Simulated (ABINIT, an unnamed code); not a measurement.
**A GW chain in ABINIT: BaSnF6 (R-3)**

Aim: the G0W0 gap of BaSnF6 (R-3) on PBEsol, step by step.

Calculated with ABINIT 10.8.3; PBEsol and many-body steps on it, plane waves.

## Step 1: Set-up

The structure is trigonal, space group R-3 (No. 148). The conventional cell has a = 7.403 Å, b = 7.403 Å, c = 7.406 Å, α = 90.00°, β = 90.00°, γ = 120.00°. Ba has 12 F at 2.80 to 2.93 Å nearest. Nearest to Sn lie 6 F at 1.98 Å. Nearest to F lie 1 Sn at 1.98 Å and 2 Ba at 2.80 to 2.93 Å. Farther neighbours and most contacts between anions are not listed.

The cell and positions are those that the Materials Project relaxed with its own functionals (PBE, PBE+U or r2SCAN), kept fixed. Spin-orbit coupling is left out unless a step names it.

## Step 2: Ground state

This step: ABINIT 10.8.3; DFT, PBEsol, plane waves, norm-conserving pseudopotentials.

The ground-state density comes first.

File run.abi:

```
acell 3*1.0 Angstrom
rprim 
  3.701286472037 2.136938740979 2.468737320700
  -3.701286472037 2.136938740979 2.468737320700
  0.000000000000 -4.273877481957 2.468737320700
ntypat 3
znucl 56 50 9
natom 8
typat 1 2 3 3 3 3 3 3
xred 
  0.000000000000 0.000000000000 0.000000000000
  0.500000000000 0.500000000000 0.500000000000
  0.270237980000 0.163880790000 0.569378450000
  0.569378450000 0.270237980000 0.163880790000
  0.836119210000 0.430621550000 0.729762020000
  0.430621550000 0.729762020000 0.836119210000
  0.729762020000 0.836119210000 0.430621550000
  0.163880790000 0.569378450000 0.270237980000
pp_dirpath "pseudos"
pseudos "Ba.upf, Sn.upf, F.upf"
ecut 36
ngkpt 4 4 4
nshiftk 1
shiftk 0 0 0
kptopt 1
chksymbreak 0
nband 41
occopt 1
tolvrs 1e-10
nstep 60
prtwf 0
optforces 0
optstress 0
indata_prefix "in"
outdata_prefix "out"
tmpdata_prefix "tmp"
```

Launch:

```
OMP_NUM_THREADS=1 mpirun -n 4 abinit run.abi > log
```

Numbers of over 12 decimals in the logs are rounded to 6 here.

The log of the run:

```text
.Version 10.8.3 of ABINIT. v10.8.2 released Aug 2026.

 Symmetries : space group R-3 (#148); Bravais hR (rhombohedral)
================================================================================
 Values of the parameters that define the memory need of the present run
     intxc =       0    ionmov =       0      iscf =       7    lmnmax =       6
     lnmax =       6     mgfft =      54  mpssoang =       3    mqgrid =    3001
     natom =       8  nloc_mem =       1    nspden =       1   nspinor =       1
    nsppol =       1      nsym =       6    n1xccc =    2501    ntypat =       3
    occopt =       1   xclevel =       2
-    mband =          41        mffmem =           1         mkmem =           4
       mpw =        8174          nfft =      157464          nkpt =          14
================================================================================
  Rough estimation (10% accuracy) of disk space for files :
================================================================================

--------------------------------------------------------------------------------
------------- Echo of variables that govern the present computation ------------
--------------------------------------------------------------------------------
 -outvars: echo values of preprocessed input variables --------
            acell      1.8897261259E+00  1.8897261259E+00  1.8897261259E+00 Bohr

      chksymbreak           0
             ecut      3.60000000E+01 Hartree
-          fftalg         312

              ixc     -116133
              kpt      0.00000000E+00  0.00000000E+00  0.00000000E+00
                       2.50000000E-01  0.00000000E+00  0.00000000E+00
                       5.00000000E-01  0.00000000E+00  0.00000000E+00
                       2.50000000E-01  2.50000000E-01  0.00000000E+00
                       5.00000000E-01  2.50000000E-01  0.00000000E+00
                      -2.50000000E-01  2.50000000E-01  0.00000000E+00
                       2.50000000E-01  5.00000000E-01  0.00000000E+00
                       5.00000000E-01  5.00000000E-01  0.00000000E+00
                       2.50000000E-01  2.50000000E-01  2.50000000E-01
                       5.00000000E-01  2.50000000E-01  2.50000000E-01
                      -2.50000000E-01  2.50000000E-01  2.50000000E-01
[...]
kptrlatt        4    0    0      0    4    0      0    0    4
          kptrlen      3.73081467E+01
P           mkmem           4
            natom           8
            nband          41
            ngfft          54      54      54
             nkpt          14
            nstep          60
             nsym           6
           ntypat           3
              occ      2.000000  2.000000  2.000000  2.000000  2.000000  2.000000
                       2.000000  2.000000  2.000000  2.000000  2.000000  2.000000
                       2.000000  2.000000  2.000000  2.000000  2.000000  2.000000
                       2.000000  2.000000  2.000000  2.000000  2.000000  2.000000
                       2.000000  2.000000  2.000000  2.000000  2.000000  2.000000
                       2.000000  2.000000  2.000000  0.000000  0.000000  0.000000
                       0.000000  0.000000  0.000000  0.000000  0.000000
        optforces           0
        optstress           0
            prtwf           0
            rprim      3.7012864720E+00  2.1369387410E+00  2.4687373207E+00
[...]
spgroup         148

           tolvrs      1.00000000E-10

             xred      0.0000000000E+00  0.0000000000E+00  0.0000000000E+00
[...]
znucl       56.00000   50.00000    9.00000

================================================================================

 chkinp: Checking input parameters for consistency.

================================================================================
== DATASET  1 ==================================================================
-   mpi_nproc: 4, omp_nthreads: 1 (-1 if OMP is not activated)

--- !DatasetInfo
iteration_state: {dtset: 1, }
dimensions: {natom: 8, nkpt: 14, mband: 41, nsppol: 1, nspinor: 1, nspden: 1, mpw: 8174, }
cutoff_energies: {ecut:  36.0, pawecutdg:  -1.0, }
electrons: {nelect:   6.60000000E+01, charge:   0.00000000E+00, occopt:   1.00000000E+00, tsmear:   1.00000000E-02, }

 Real(R)+Recip(G) space primitive vectors, cartesian coordinates (Bohr,Bohr^-1):
 R(1)=  6.9944177  4.0382290  4.6652374  G(1)=  0.0714856  0.0412722  0.0714505
 R(2)= -6.9944177  4.0382290  4.6652374  G(2)= -0.0714856  0.0412722  0.0714505
 R(3)=  0.0000000 -8.0764579  4.6652374  G(3)=  0.0000000 -0.0825444  0.0714505
 Unit cell volume ucvol=  7.9061947E+02 bohr^3
 Angles (23,13,12)=  9.71647875E+01  9.71647875E+01  9.71647875E+01 degrees

 getcut: wavevector=  0.0000  0.0000  0.0000  ngfft=  54  54  54
         ecut(hartree)=     36.000   => boxcut(ratio)=   2.14402

--- Pseudopotential description ------------------------------------------------
- Ba Generated using ONCVPSP code by D. R. Hamann
- 56.00000  10.00000  180301                  znucl, zion, pspdat
12 -116133 2 -1 1936                          pspcod,pspxc,lmax,lloc,mmax
     nproj     2     2     2
  pspatm : epsatm=   26.37418133
         --- l  ekb(1:nproj) -->
[...]
pspatm: atomic psp has been read  and splines computed

[...]
pspatm : epsatm=   32.44585810
         --- l  ekb(1:nproj) -->
[...]
pspatm: atomic psp has been read  and splines computed

- F Generated using ONCVPSP code by D. R. Hamann
-  9.00000   7.00000  180301                  znucl, zion, pspdat
12 -116133 2 -1 832                           pspcod,pspxc,lmax,lloc,mmax
     nproj     2     2     1
  pspatm : epsatm=    4.89824381
         --- l  ekb(1:nproj) -->
[...]
2   -2.394754
 pspatm: atomic psp has been read  and splines computed

   5.82182715E+03                                ecore*ucvol(ha*bohr**3)
--------------------------------------------------------------------------------

_setup2: Arith. and geom. avg. npw (full set) are    8157.328    8157.322

================================================================================

--- !BeginCycle
iteration_state: {dtset: 1, }
solver: {iscf: 7, nstep: 60, nline: 4, wfoptalg: 0, }
tolerances: {tolvrs: 1.00E-10, }

     iter   Etot(hartree)      deltaE(h)  residm     vres2
 ETOT  1  -253.84509927410    -2.538E+02 2.047E-01 8.407E+02
 ETOT  2  -254.29123146530    -4.461E-01 1.008E-02 3.901E+02
 ETOT  3  -254.45474394867    -1.635E-01 1.112E-02 3.230E+01
 ETOT  4  -254.46260130912    -7.857E-03 4.259E-03 6.895E-01
 ETOT  5  -254.46274996079    -1.487E-04 9.897E-04 4.700E-02
 ETOT  6  -254.46275901574    -9.055E-06 5.432E-04 1.814E-03
 ETOT  7  -254.46275906507    -4.933E-08 2.978E-04 1.989E-04
 ETOT  8  -254.46275908587    -2.080E-08 2.151E-04 1.290E-05
 ETOT  9  -254.46275908695    -1.077E-09 2.032E-04 1.925E-07
 ETOT 10  -254.46275908695    -4.064E-12 1.671E-04 4.122E-09
 ETOT 11  -254.46275908696    -2.331E-12 1.502E-04 9.369E-11

 At SCF step   11       vres2   =  9.37E-11 < tolvrs=  1.00E-10 =>converged.

--- !ResultsGS
iteration_state: {dtset: 1, }
comment   : Summary of ground state results
lattice_vectors:
- [  6.9944177,   4.0382290,   4.6652374, ]
- [ -6.9944177,   4.0382290,   4.6652374, ]
- [  0.0000000,  -8.0764579,   4.6652374, ]
lattice_lengths: [   9.32704,    9.32704,    9.32704, ]
lattice_angles: [ 97.165,  97.165,  97.165, ] # degrees, (23, 13, 12)
lattice_volume:   7.9061947E+02
convergence: {deltae: -2.331E-12, res2:  9.369E-11, residm:  1.502E-04, diffor:  0.000E+00, }
etotal    :  -2.54462759E+02
entropy   :   0.00000000E+00
fermie    :   1.18866579E-02
cartesian_stress_tensor: null
pressure_GPa: null
xred      :
- [  0.0000E+00,   0.0000E+00,   0.0000E+00, Ba]
- [  5.0000E-01,   5.0000E-01,   5.0000E-01, Sn]
- [  2.7024E-01,   1.6388E-01,   5.6938E-01,  F]
- [  5.6938E-01,   2.7024E-01,   1.6388E-01,  F]
- [  8.3612E-01,   4.3062E-01,   7.2976E-01,  F]
- [  4.3062E-01,   7.2976E-01,   8.3612E-01,  F]
- [  7.2976E-01,   8.3612E-01,   4.3062E-01,  F]
- [  1.6388E-01,   5.6938E-01,   2.7024E-01,  F]
cartesian_forces: null
force_length_stats: {min: null, max: null, mean: null, }

 Integrated electronic density in atomic spheres:
 ------------------------------------------------
 Atom  Sphere_radius  Integrated_density
[...]
================================================================================

 ----iterations are completed or convergence reached----

 Mean square residual over all n,k,spin=   52.413E-08; max=  15.018E-05
 reduced coordinates (array xred) for    8 atoms
[...]
0.569378450000      0.270237980000      0.163880790000
       0.836119210000      0.430621550000      0.729762020000
       0.430621550000      0.729762020000      0.836119210000
       0.729762020000      0.836119210000      0.430621550000
       0.163880790000      0.569378450000      0.270237980000
 rms dE/dt=  0.0000E+00; max dE/dt=  0.0000E+00; dE/dt below (all hartree)
    1       0.000000000000      0.000000000000      0.000000000000
    2       0.000000000000      0.000000000000      0.000000000000
    3       0.000000000000      0.000000000000      0.000000000000
    4       0.000000000000      0.000000000000      0.000000000000
    5       0.000000000000      0.000000000000      0.000000000000
    6       0.000000000000      0.000000000000      0.000000000000
    7       0.000000000000      0.000000000000      0.000000000000
    8       0.000000000000      0.000000000000      0.000000000000

 cartesian coordinates (angstrom) at end:
    1      0.000000     0.000000     0.000000
    2      0.000000     5e-13     3.703106
    3      0.393658    -1.505769     2.477371
    4      1.107205     1.093802     2.477371
    5      1.500863    -0.411966     4.928841
    6     -1.107205    -1.093802     4.928841
    7     -0.393658     1.505769     4.928841
    8     -1.500863     0.411966     2.477371
 length scales=  1.889726125908  1.889726125908  1.889726125908 bohr
              =  1.000000000000  1.000000000000  1.000000000000 angstroms
 prteigrs : about to open file out_EIG
 Fermi (or HOMO) energy (hartree) =   0.01189   Average Vxc (hartree)=  -0.37020
 Eigenvalues (hartree) for nkpt=  14  k points:
 kpt#   1, nband= 41, wtk=  0.01563, kpt=  0.0000  0.0000  0.0000 (reduced coord)
  -0.83446   -0.74716   -0.74716   -0.73661   -0.71361   -0.71047   -0.71047   -0.65579
  -0.65559   -0.65559   -0.61289   -0.61289   -0.28776   -0.28760   -0.28760   -0.18541
  -0.09586   -0.08033   -0.08033   -0.05794   -0.05794   -0.04289   -0.03053   -0.03053
  -0.02123   -0.02123   -0.01652   -0.01245   -0.01245   -0.00963    0.00888    0.00888
   0.01145    0.20651    0.37161    0.37161    0.39358    0.39895    0.39895    0.42601
   0.42782
 prteigrs : prtvol=0 or 1, do not print more k-points.

--- !EnergyTerms
iteration_state     : {dtset: 1, }
comment             : Components of total free energy in Hartree
kinetic             :  1.51035437943717E+02
hartree             :  7.41193593186182E+01
xc                  : -6.11474224225362E+01
Ewald energy        : -1.61414227303062E+02
psp_core            :  7.36362731299270E+00
local_psp           : -2.29379251728315E+02
non_local_psp       : -3.50402822083707E+01
total_energy        : -2.54462759086955E+02
total_energy_eV     : -6.92428442273315E+03
band_energy         : -1.99582977616365E+01

== END DATASET(S) ==============================================================
================================================================================

 -outvars: echo values of variables after computation  --------
           etotal     -2.5446275909E+02
            nband          41
             nkpt          14
          spgroup         148
 [... the other variables as echoed above ...]

 Calculation completed.
```

It took 2.1 min on 4 MPI ranks of Arm Neoverse N1, shared host; peak memory 0.45 GiB; 8.5 min of CPU time.

Numbers from this step:

```
total energy               : -6924.2844 eV
gap                        : 5.296 eV
k of the valence top       : 0.5, 0, 0
k of the conduction bottom : 0, 0, 0
least direct gap           : 5.308 eV
```

The gap is indirect, with the least direct gap 0.012 eV higher.

(Part 1 of 3 ends here.)

[Paths, hosts, dates, memory and timing lines, banners, echoed tables and standing remarks are left out of the program output.]

[Logs are printed without paths, hosts, clocks, repeated set-up lines and the standing remarks that a program may print on its own settings, such as how far it seeks lower states.]

[Runs of the session that timed out or met a known fault of the program may be left out.]

[Hosts, paths, dates, database ids (printed as entryN), source tags and the programs' standing remarks are cut or masked in the printed files.]

[G0W0 gaps are taken among the corrected bands and points alone; a level outside them can change the order at an edge.]

[Where the unnamed code stands beside ABINIT at settings called matched, ABINIT's density can come from a denser mesh and the files from another edition; pairs whose starting gaps differed by over 0.03 eV were left out, so agreement reads better than it is.]
